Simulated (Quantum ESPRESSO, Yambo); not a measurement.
Al2O3 (Corundum), treated twice.

```xyz
10
Lattice="2.3802 1.3742 4.3319 -2.3802 1.3742 4.3319 0.0000 -2.7485 4.3319" Properties=species:S:1:pos:R:3 pbc="T T T"
Al    0.0000    0.0000    4.5765
Al    0.0000    0.0000    1.9213
Al    0.0000    0.0000    8.4191
Al    0.0000    0.0000   11.0743
O    -0.9203    1.3742    7.5808
O    -0.7300   -1.4841    7.5808
O     1.6503    0.1099    7.5808
O     0.9203   -1.3742    5.4148
O     0.7300    1.4841    5.4148
O    -1.6503   -0.1099    5.4148
```

The cell and positions come from the Crystallography Open Database and are kept as given unless a step says otherwise.

The first (Yambo, G0W0 on PBE, norm-conserving files, 4×4×4 mesh, 82 bands, screening to 74.8 eV, Godby-Needs plasmon pole) moved the gap on the mesh from 6.27 eV to 8.38 eV.

What gap does the second give (Yambo, evGW on PBE, norm-conserving files, 4×4×4 mesh, 82 bands, screening to 74.8 eV, Godby-Needs plasmon pole, carried to self-consistency)?

9.47 eV, that is +1.09 eV from the first. Updating W too weakens the screening and widens the gap further.

Measured cost of this study's runs, whether or not they are used above (PBE, Al2O3, 10 atoms, cutoff 72 Ry), on shared hosts:

| program | run | k-mesh | bands | hardware | runs | wall time |
| --- | --- | --- | --- | --- | --- | --- |
| Quantum ESPRESSO's pw.x | SCF | 6×6×6 | – | 8 MPI ranks of Arm Neoverse V2 | 1 | 32 s |
| Quantum ESPRESSO's pw.x | states at fixed density | 4×4×4 | 82 | 8 MPI ranks of Arm Neoverse V2 | 1 | 12 s |

Each time is that of one step. Some steps read the files of earlier runs, which need not all be listed here.

[Paths, hosts, dates, memory and timing lines, banners, echoed tables and standing remarks are left out of the program output.]

[Logs are printed without paths, hosts, clocks, repeated set-up lines and the standing remarks that a program may print on its own settings, such as how far it seeks lower states.]

[Runs of the session that timed out or met a known fault of the program may be left out.]

[Hosts, paths, dates, database ids (printed as entryN), source tags and the programs' standing remarks are cut or masked in the printed files.]

[This study's Quantum ESPRESSO runs used version 7.5.]
